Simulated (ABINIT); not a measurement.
# Beyond one shot: CdSe (F-43m), part 2 of 3

Wanted: G0W0 and self-consistent gaps of CdSe (F-43m), with the cost of the cycles.

ABINIT 10.8.3; PBE and many-body steps on it, plane waves. Known limits of the many-body steps: not at the basis limit; mesh may overstate the screening; no spin-orbit coupling; coarse k mesh.

So far. Step 5 (evGW0, cycle 1): Against G0W0 in ABINIT (4×4×4 mesh, 125 bands, screening to 130.6 eV, Godby-Needs plasmon pole), the gap moves by +0.149 eV. This first cycle still uses the starting levels; it takes the full correction, at all points of the mesh, and its linearised value is 1.236 eV. Step 6 (evGW0, cycle 2): Against the cycle before, the gap moves by −0.052 eV.

**7. evGW0, cycle 3**

Level of this step: evGW0 on PBE, plane waves, norm-conserving pseudopotentials (ABINIT).

The input, run.abi:

```
acell 3*1.0 Angstrom
rprim 
  0.000000000000 3.025000000000 3.025000000000
  3.025000000000 0.000000000000 3.025000000000
  3.025000000000 3.025000000000 0.000000000000
ntypat 2
znucl 48 34
natom 2
typat 1 2
xred 
  0.000000000000 0.000000000000 0.000000000000
  0.750000000000 0.750000000000 0.750000000000
pp_dirpath "pseudos"
pseudos "Cd.upf, Se.upf"
ecut 48
ngkpt 4 4 4
nshiftk 1
shiftk 0 0 0
kptopt 1
chksymbreak 0
istwfk *1
occopt 1
irdwfk 1
optdriver 4
nband 125
gwcalctyp 10
ecutsigx 48
symsigma 1
nkptgw 8
kptgw 
  0.0000000000 0.0000000000 0.0000000000
  0.2500000000 0.0000000000 0.0000000000
  0.5000000000 0.0000000000 0.0000000000
  0.2500000000 0.2500000000 0.0000000000
  0.5000000000 0.2500000000 0.0000000000
  -0.2500000000 0.2500000000 0.0000000000
  0.5000000000 0.5000000000 0.0000000000
  -0.2500000000 0.5000000000 0.2500000000
bdgw 
  15 32
  15 32
  15 32
  15 32
  15 32
  15 32
  15 32
  15 32
ecuteps 4.8
irdscr 1
ppmodel 1
irdqps 1
indata_prefix "in"
outdata_prefix "out"
tmpdata_prefix "tmp"
```

Run with:

```console
OMP_NUM_THREADS=1 mpirun -n 8 abinit run.abi > log
```

The program printed:

```text
.Version 10.8.3 of ABINIT. v10.8.2 released Aug 2026.

 Symmetries : space group F-4 3 m (#216); Bravais cF (face-center cubic)
[... echo of the input left out ...]
== DATASET  1 ==================================================================
-   mpi_nproc: 8, omp_nthreads: 1 (-1 if OMP is not activated)

--- !DatasetInfo
iteration_state: {dtset: 1, }
dimensions: {natom: 2, nkpt: 8, mband: 125, nsppol: 1, nspinor: 1, nspden: 1, mpw: 5961, }
cutoff_energies: {ecut:  48.0, pawecutdg:  -1.0, }
[...]
.  kptgw no:  3; Maximum DeltaE = (   0.002  -0.000) for band index:  6
[...]
.  kptgw no:  7; Maximum DeltaE = (   0.007  -0.001) for band index: 13
.  kptgw no:  8; Maximum DeltaE = (  -0.003   0.001) for band index: 16

== END DATASET(S) ==============================================================
================================================================================

 -outvars: echo values of variables after computation  --------
           etotal      0.0000000000E+00
            nband         125
             nkpt           8
          spgroup         216
 [... the other variables as echoed above ...]

 Calculation completed.
```

Elapsed: 1.8 min, on 8 MPI ranks of Arm Neoverse V1, shared host; peak memory 4.8 GiB; 15 min of CPU time.

Numbers from this step:

```yaml
quasiparticle_gap_on_the_mesh: 1.335 eV
gap_of_the_density_functional_on_the_mesh: 0.6395 eV
k_of_the_valence_top: 0, 0, 0
k_of_the_conduction_bottom: 0, 0, 0
least_direct_quasiparticle_gap_on_the_computed_points: 1.335 eV
```

Against the cycle before, the gap moves by +0.002 eV.

**8. Screening, 4×4×4 mesh, 125 bands, screening to 130.6 eV**

This step: RPA screening on PBE, plane waves, norm-conserving pseudopotentials.

The input, run.abi:

```
acell 3*1.0 Angstrom
rprim 
  0.000000000000 3.025000000000 3.025000000000
  3.025000000000 0.000000000000 3.025000000000
  3.025000000000 3.025000000000 0.000000000000
ntypat 2
znucl 48 34
natom 2
typat 1 2
xred 
  0.000000000000 0.000000000000 0.000000000000
  0.750000000000 0.750000000000 0.750000000000
pp_dirpath "pseudos"
pseudos "Cd.upf, Se.upf"
ecut 48
ngkpt 4 4 4
nshiftk 1
shiftk 0 0 0
kptopt 1
chksymbreak 0
istwfk *1
occopt 1
irdwfk 1
optdriver 3
nband 125
ecuteps 4.8
inclvkb 2
awtr 1
symchi 1
gwcalctyp 10
mbpt_sciss 0.911 eV
nqptdm 1
qptdm 
  0 0 0
indata_prefix "in"
outdata_prefix "out"
tmpdata_prefix "tmp"
```

The program printed:

```text
.Version 10.8.3 of ABINIT. v10.8.2 released Aug 2026.

 Symmetries : space group F-4 3 m (#216); Bravais cF (face-center cubic)
[... echo of the input left out ...]
== DATASET  1 ==================================================================
-   mpi_nproc: 8, omp_nthreads: 1 (-1 if OMP is not activated)

--- !DatasetInfo
iteration_state: {dtset: 1, }
dimensions: {natom: 2, nkpt: 8, mband: 125, nsppol: 1, nspinor: 1, nspden: 1, mpw: 5961, }
cutoff_energies: {ecut:  48.0, pawecutdg:  -1.0, }
electrons: {nelect:   4.40000000E+01, charge:   0.00000000E+00, occopt:   1.00000000E+00, tsmear:   1.00000000E-02, }

 SCREENING: Calculation of the susceptibility and dielectric matrices

 Based on a program developped by R.W. Godby, V. Olevano, G. Onida, and L. Reining.
 Incorporated in ABINIT by V. Olevano, G.-M. Rignanese, and M. Torrent.
.Using double precision arithmetic ; gwpc =  8

[... cell and pseudopotentials left out ...]
--------------------------------------------------------------------------------

 ==== K-mesh for the wavefunctions ====
 Number of points in the irreducible wedge :     8
[... list of points left out ...]
 Together with 24 symmetry operations and time-reversal symmetry
 yields    64 points in the full Brillouin Zone.

 ==== Q-mesh for the screening function ====
 Number of points in the irreducible wedge :     8
[... list of points left out ...]
 Together with 24 symmetry operations and time-reversal symmetry
 yields    64 points in the full Brillouin Zone.

 setmesh: FFT mesh size selected  =    36x   36x   36
          total number of points  =        46656

 vcoul_init : cutoff-mode = AUXILIARY_FUNCTION
 q-points for optical limit:   1
     1)      0.000010    0.000020    0.000030

 Dielectric matrix will be calculated only for some
 selected q points provided by the user through the input variables
 nqptdm and qptdm

- screening: taking advantage of time-reversal symmetry
- Maximum band index for partially occupied states nbvw = 22
- Remaining bands to be divided among processors   nbcw = 103
- Number of bands treated by each node ~12

 rdqps: reading QP wavefunctions of the previous step
        looking for file in_QPS
 file not found, 1st iteration initialized with KS eigenelements

 screening : performing a first self-consistency
 update of the energies in W by a scissor operator
 applying a scissor operator of [eV] :   0.911

 Number of electrons calculated from density =   44.0000; Expected =   44.0000
 average of density, n =  0.117774
 r_s =    1.2656
 omega_plasma =   33.1040 [eV]

 calculating chi0 at frequencies [eV] :
  1    0.000000E+00    0.000000E+00
  2    0.000000E+00    3.310401E+01

--------------------------------------------------------------------------------
  q-point number  1        q = ( 0.000000, 0.000000, 0.000000) [r.l.u.]
--------------------------------------------------------------------------------
[... chi0 elements left out ...]
 For q-point:  0.000010 0.000020 0.000030
  dielectric constant =  18.7056
  dielectric constant without local fields =  19.4478

  Average fulfillment of the sum rule on Im[epsilon] for q-point    1 :     48.14  [%]
[... wings left out ...]
== END DATASET(S) ==============================================================
================================================================================

 -outvars: echo values of variables after computation  --------
           etotal      0.0000000000E+00
            nband         125
             nkpt           8
          spgroup         216
 [... the other variables as echoed above ...]

 Calculation completed.
```

Run time: 9.2 s. Hardware: 8 MPI ranks; peak memory 2.6 GiB; 73 s of CPU time.

Numbers from this step:

```yaml
eps_infinity_with_local_fields_on_this_mesh_along_the_program_s_q_direction: 18.71
the_same_without_local_fields: 19.45
plasma_frequency: 33.10 eV
plane_waves_in_the_screening_matrix: 169
```

This screening uses the functional's bands under a rigid shift, the mean opening of the cycle before.

**9. Screening, 4×4×4 mesh, 125 bands, screening to 130.6 eV**

This step: RPA screening on PBE from quasiparticle energies, plane waves, norm-conserving pseudopotentials.

run.abi, as its differences from that of step 8:

```diff
@@ -29,7 +29,13 @@
 symchi 1
+irdqps 1
 gwcalctyp 10
-mbpt_sciss 0.911 eV
-nqptdm 1
+nqptdm 7
 qptdm 
-  0 0 0
+  0.2500000000 0.0000000000 0.0000000000
+  0.5000000000 0.0000000000 0.0000000000
+  0.2500000000 0.2500000000 0.0000000000
+  0.5000000000 0.2500000000 0.0000000000
+  -0.2500000000 0.2500000000 0.0000000000
+  0.5000000000 0.5000000000 0.0000000000
+  -0.2500000000 0.5000000000 0.2500000000
 indata_prefix "in"
```

The input, mrgscr.stdin:

```
2
merged
q0_SCR
out_SCR
1
```

Run with:

```console
OMP_NUM_THREADS=1 mpirun -n 8 abinit run.abi > log; mrgscr < mrgscr.stdin
```

The program printed:

```text
.Version 10.8.3 of ABINIT. v10.8.2 released Aug 2026.

 Symmetries : space group F-4 3 m (#216); Bravais cF (face-center cubic)
[... echo of the input left out ...]
== DATASET  1 ==================================================================
-   mpi_nproc: 8, omp_nthreads: 1 (-1 if OMP is not activated)

--- !DatasetInfo
iteration_state: {dtset: 1, }
dimensions: {natom: 2, nkpt: 8, mband: 125, nsppol: 1, nspinor: 1, nspden: 1, mpw: 5961, }
cutoff_energies: {ecut:  48.0, pawecutdg:  -1.0, }
[...]
q-point number  1        q = ( 0.250000, 0.000000, 0.000000) [r.l.u.]
--------------------------------------------------------------------------------
[... chi0 elements left out ...]
  Average fulfillment of the sum rule on Im[epsilon] for q-point    2 :     58.30  [%]

--------------------------------------------------------------------------------
  q-point number  2        q = ( 0.500000, 0.000000, 0.000000) [r.l.u.]
--------------------------------------------------------------------------------
[... chi0 elements left out ...]
  Average fulfillment of the sum rule on Im[epsilon] for q-point    3 :     53.90  [%]

 [... 5 further q-points ...]
```

It took 45 s on 8 MPI ranks; peak memory 2.5 GiB; 6 min of CPU time.

Numbers from this step:

```yaml
plasma_frequency: 33.10 eV
plane_waves_in_the_screening_matrix: 169
```

This screening reads the quasiparticle levels of the cycle before.

**10. evGW, cycle 1**

This step: evGW on PBE, plane waves, norm-conserving pseudopotentials.

run.abi, as its differences from that of step 9:

```diff
@@ -23,12 +23,10 @@
 irdwfk 1
-optdriver 3
+optdriver 4
 nband 125
-ecuteps 4.8
-inclvkb 2
-awtr 1
-symchi 1
-irdqps 1
 gwcalctyp 10
-nqptdm 7
-qptdm 
+ecutsigx 48
+symsigma 1
+nkptgw 8
+kptgw 
+  0.0000000000 0.0000000000 0.0000000000
   0.2500000000 0.0000000000 0.0000000000
@@ -40,2 +38,15 @@
   -0.2500000000 0.5000000000 0.2500000000
+bdgw 
+  15 32
+  15 32
+  15 32
+  15 32
+  15 32
+  15 32
+  15 32
+  15 32
+ecuteps 4.8
+irdscr 1
+ppmodel 1
+irdqps 1
 indata_prefix "in"
```

Run with:

```console
OMP_NUM_THREADS=1 mpirun -n 8 abinit run.abi > log
```

The program printed:

```text
.Version 10.8.3 of ABINIT. v10.8.2 released Aug 2026.

 Symmetries : space group F-4 3 m (#216); Bravais cF (face-center cubic)
[... echo of the input left out ...]
== DATASET  1 ==================================================================
-   mpi_nproc: 8, omp_nthreads: 1 (-1 if OMP is not activated)

--- !DatasetInfo
iteration_state: {dtset: 1, }
dimensions: {natom: 2, nkpt: 8, mband: 125, nsppol: 1, nspinor: 1, nspden: 1, mpw: 5961, }
cutoff_energies: {ecut:  48.0, pawecutdg:  -1.0, }
[...]
.  kptgw no:  3; Maximum DeltaE = (  -0.165   0.000) for band index: 18
[...]
.  kptgw no:  7; Maximum DeltaE = (  -0.162   0.000) for band index: 18
.  kptgw no:  8; Maximum DeltaE = (  -0.165   0.000) for band index: 18

== END DATASET(S) ==============================================================
================================================================================

 -outvars: echo values of variables after computation  --------
           etotal      0.0000000000E+00
            nband         125
             nkpt           8
          spgroup         216
 [... the other variables as echoed above ...]

 Calculation completed.
```

It took 1.9 min on 8 MPI ranks; peak memory 4.8 GiB; 15 min of CPU time.

This step gave:

| Quantity | Value |
| --- | --- |
| quasiparticle gap on the mesh | 1.504 eV |
| gap of the density functional on the mesh | 0.6395 eV |
| k of the valence top | 0, 0, 0 |
| k of the conduction bottom | 0, 0, 0 |
| least direct quasiparticle gap on the computed points | 1.504 eV |

Against G0W0 in ABINIT (4×4×4 mesh, 125 bands, screening to 130.6 eV, Godby-Needs plasmon pole), the gap moves by +0.268 eV.

**11. Screening, 4×4×4 mesh, 125 bands, screening to 130.6 eV**

This step: RPA screening on PBE, plane waves, norm-conserving pseudopotentials.

The input, run.abi:

```
acell 3*1.0 Angstrom
rprim 
  0.000000000000 3.025000000000 3.025000000000
  3.025000000000 0.000000000000 3.025000000000
  3.025000000000 3.025000000000 0.000000000000
ntypat 2
znucl 48 34
natom 2
typat 1 2
xred 
  0.000000000000 0.000000000000 0.000000000000
  0.750000000000 0.750000000000 0.750000000000
pp_dirpath "pseudos"
pseudos "Cd.upf, Se.upf"
ecut 48
ngkpt 4 4 4
nshiftk 1
shiftk 0 0 0
kptopt 1
chksymbreak 0
istwfk *1
occopt 1
irdwfk 1
optdriver 3
nband 125
ecuteps 4.8
inclvkb 2
awtr 1
symchi 1
gwcalctyp 10
mbpt_sciss 1.107 eV
nqptdm 1
qptdm 
  0 0 0
indata_prefix "in"
outdata_prefix "out"
tmpdata_prefix "tmp"
```

The program printed:

```text
.Version 10.8.3 of ABINIT. v10.8.2 released Aug 2026.

 Symmetries : space group F-4 3 m (#216); Bravais cF (face-center cubic)
[... echo of the input left out ...]
== DATASET  1 ==================================================================
-   mpi_nproc: 8, omp_nthreads: 1 (-1 if OMP is not activated)

--- !DatasetInfo
iteration_state: {dtset: 1, }
dimensions: {natom: 2, nkpt: 8, mband: 125, nsppol: 1, nspinor: 1, nspden: 1, mpw: 5961, }
cutoff_energies: {ecut:  48.0, pawecutdg:  -1.0, }
[...]
[... chi0 elements left out ...]
 For q-point:  0.000010 0.000020 0.000030
  dielectric constant =  17.1547
  dielectric constant without local fields =  17.8492

  Average fulfillment of the sum rule on Im[epsilon] for q-point    1 :     48.36  [%]
[... wings left out ...]
== END DATASET(S) ==============================================================
================================================================================

 -outvars: echo values of variables after computation  --------
           etotal      0.0000000000E+00
            nband         125
             nkpt           8
          spgroup         216
 [... the other variables as echoed above ...]

 Calculation completed.
```

Run time: 9.2 s. Hardware: 8 MPI ranks; peak memory 2.2 GiB; 73 s of CPU time.

This step gave:

```yaml
eps_infinity_with_local_fields_on_this_mesh_along_the_program_s_q_direction: 17.15
the_same_without_local_fields: 17.85
plasma_frequency: 33.10 eV
plane_waves_in_the_screening_matrix: 169
```

This screening uses the functional's bands under a rigid shift, the mean opening of the cycle before.

**12. Screening, 4×4×4 mesh, 125 bands, screening to 130.6 eV**

This step: RPA screening on PBE from quasiparticle energies, plane waves, norm-conserving pseudopotentials.

run.abi, as its differences from that of step 11:

```diff
@@ -29,7 +29,13 @@
 symchi 1
+irdqps 1
 gwcalctyp 10
-mbpt_sciss 1.107 eV
-nqptdm 1
+nqptdm 7
 qptdm 
-  0 0 0
+  0.2500000000 0.0000000000 0.0000000000
+  0.5000000000 0.0000000000 0.0000000000
+  0.2500000000 0.2500000000 0.0000000000
+  0.5000000000 0.2500000000 0.0000000000
+  -0.2500000000 0.2500000000 0.0000000000
+  0.5000000000 0.5000000000 0.0000000000
+  -0.2500000000 0.5000000000 0.2500000000
 indata_prefix "in"
```

mrgscr.stdin is that of step 9.

Run with:

```console
OMP_NUM_THREADS=1 mpirun -n 8 abinit run.abi > log; mrgscr < mrgscr.stdin
```

The program printed:

```text
.Version 10.8.3 of ABINIT. v10.8.2 released Aug 2026.

 Symmetries : space group F-4 3 m (#216); Bravais cF (face-center cubic)
[... echo of the input left out ...]
== DATASET  1 ==================================================================
-   mpi_nproc: 8, omp_nthreads: 1 (-1 if OMP is not activated)

--- !DatasetInfo
iteration_state: {dtset: 1, }
dimensions: {natom: 2, nkpt: 8, mband: 125, nsppol: 1, nspinor: 1, nspden: 1, mpw: 5961, }
cutoff_energies: {ecut:  48.0, pawecutdg:  -1.0, }
[...]
q-point number  1        q = ( 0.250000, 0.000000, 0.000000) [r.l.u.]
--------------------------------------------------------------------------------
[... chi0 elements left out ...]
  Average fulfillment of the sum rule on Im[epsilon] for q-point    2 :     58.83  [%]

--------------------------------------------------------------------------------
  q-point number  2        q = ( 0.500000, 0.000000, 0.000000) [r.l.u.]
--------------------------------------------------------------------------------
[... chi0 elements left out ...]
  Average fulfillment of the sum rule on Im[epsilon] for q-point    3 :     54.25  [%]

 [... 5 further q-points ...]
```

Elapsed: 45 s, on 8 MPI ranks; peak memory 2.5 GiB.

This step gave:

```
plasma frequency                    : 33.10 eV
plane waves in the screening matrix : 169
```

This screening reads the quasiparticle levels of the cycle before.

**13. evGW, cycle 2**

This step: evGW on PBE, plane waves, norm-conserving pseudopotentials.

run.abi, as its differences from that of step 12:

```diff
@@ -23,12 +23,10 @@
 irdwfk 1
-optdriver 3
+optdriver 4
 nband 125
-ecuteps 4.8
-inclvkb 2
-awtr 1
-symchi 1
-irdqps 1
 gwcalctyp 10
-nqptdm 7
-qptdm 
+ecutsigx 48
+symsigma 1
+nkptgw 8
+kptgw 
+  0.0000000000 0.0000000000 0.0000000000
   0.2500000000 0.0000000000 0.0000000000
@@ -40,2 +38,15 @@
   -0.2500000000 0.5000000000 0.2500000000
+bdgw 
+  15 32
+  15 32
+  15 32
+  15 32
+  15 32
+  15 32
+  15 32
+  15 32
+ecuteps 4.8
+irdscr 1
+ppmodel 1
+irdqps 1
 indata_prefix "in"
```

Run with:

```console
OMP_NUM_THREADS=1 mpirun -n 8 abinit run.abi > log
```

The program printed:

```text
.Version 10.8.3 of ABINIT. v10.8.2 released Aug 2026.

 Symmetries : space group F-4 3 m (#216); Bravais cF (face-center cubic)
[... echo of the input left out ...]
== DATASET  1 ==================================================================
-   mpi_nproc: 8, omp_nthreads: 1 (-1 if OMP is not activated)

--- !DatasetInfo
iteration_state: {dtset: 1, }
dimensions: {natom: 2, nkpt: 8, mband: 125, nsppol: 1, nspinor: 1, nspden: 1, mpw: 5961, }
cutoff_energies: {ecut:  48.0, pawecutdg:  -1.0, }
[...]
.  kptgw no:  3; Maximum DeltaE = (  -0.035   0.000) for band index: 16
[...]
.  kptgw no:  7; Maximum DeltaE = (   0.023  -0.007) for band index: 14
.  kptgw no:  8; Maximum DeltaE = (  -0.028   0.000) for band index: 18

== END DATASET(S) ==============================================================
================================================================================

 -outvars: echo values of variables after computation  --------
           etotal      0.0000000000E+00
            nband         125
             nkpt           8
          spgroup         216
 [... the other variables as echoed above ...]

 Calculation completed.
```

Elapsed: 1.9 min, on 8 MPI ranks; peak memory 4.8 GiB; 15 min of CPU time.

This step gave:

| Quantity | Value |
| --- | --- |
| quasiparticle gap on the mesh | 1.521 eV |
| gap of the density functional on the mesh | 0.6395 eV |
| k of the valence top | 0, 0, 0 |
| k of the conduction bottom | 0, 0, 0 |
| least direct quasiparticle gap on the computed points | 1.521 eV |

Against the cycle before, the gap moves by +0.017 eV.

**14. Screening, 4×4×4 mesh, 125 bands, screening to 130.6 eV**

This step: RPA screening on PBE, plane waves, norm-conserving pseudopotentials.

The input, run.abi:

```
acell 3*1.0 Angstrom
rprim 
  0.000000000000 3.025000000000 3.025000000000
  3.025000000000 0.000000000000 3.025000000000
  3.025000000000 3.025000000000 0.000000000000
ntypat 2
znucl 48 34
natom 2
typat 1 2
xred 
  0.000000000000 0.000000000000 0.000000000000
  0.750000000000 0.750000000000 0.750000000000
pp_dirpath "pseudos"
pseudos "Cd.upf, Se.upf"
ecut 48
ngkpt 4 4 4
nshiftk 1
shiftk 0 0 0
kptopt 1
chksymbreak 0
istwfk *1
occopt 1
irdwfk 1
optdriver 3
nband 125
ecuteps 4.8
inclvkb 2
awtr 1
symchi 1
gwcalctyp 10
mbpt_sciss 1.130 eV
nqptdm 1
qptdm 
  0 0 0
indata_prefix "in"
outdata_prefix "out"
tmpdata_prefix "tmp"
```

The program printed:

```text
.Version 10.8.3 of ABINIT. v10.8.2 released Aug 2026.

 Symmetries : space group F-4 3 m (#216); Bravais cF (face-center cubic)
[... echo of the input left out ...]
== DATASET  1 ==================================================================
-   mpi_nproc: 8, omp_nthreads: 1 (-1 if OMP is not activated)

--- !DatasetInfo
iteration_state: {dtset: 1, }
dimensions: {natom: 2, nkpt: 8, mband: 125, nsppol: 1, nspinor: 1, nspden: 1, mpw: 5961, }
cutoff_energies: {ecut:  48.0, pawecutdg:  -1.0, }
[...]
[... chi0 elements left out ...]
 For q-point:  0.000010 0.000020 0.000030
  dielectric constant =  16.9934
  dielectric constant without local fields =  17.6829

  Average fulfillment of the sum rule on Im[epsilon] for q-point    1 :     48.38  [%]
[... wings left out ...]
== END DATASET(S) ==============================================================
================================================================================

 -outvars: echo values of variables after computation  --------
           etotal      0.0000000000E+00
            nband         125
             nkpt           8
          spgroup         216
 [... the other variables as echoed above ...]

 Calculation completed.
```

The job ended after 9.1 s (8 MPI ranks; peak memory 1.9 GiB).

Numbers from this step:

* ε∞ with local fields, on this mesh, along the program's q direction: 16.99
* the same without local fields: 17.68
* plasma frequency: 33.10 eV
* plane waves in the screening matrix: 169

This screening uses the functional's bands under a rigid shift, the mean opening of the cycle before.

(Continued in part 3 of 3.)

[Paths, hosts, dates, memory and timing lines, banners, echoed tables and standing remarks are left out of the program output.]

[Logs are printed without paths, hosts, clocks, repeated set-up lines and the standing remarks that a program may print on its own settings, such as how far it seeks lower states.]

[Runs of the session that timed out or met a known fault of the program may be left out.]

[Hosts, paths, dates, database ids (printed as entryN), source tags and the programs' standing remarks are cut or masked in the printed files.]

[G0W0 gaps are taken among the corrected bands and points alone; a level outside them can change the order at an edge.]

[Where the unnamed code stands beside ABINIT at settings called matched, ABINIT's density can come from a denser mesh and the files from another edition; pairs whose starting gaps differed by over 0.03 eV were left out, so agreement reads better than it is.]
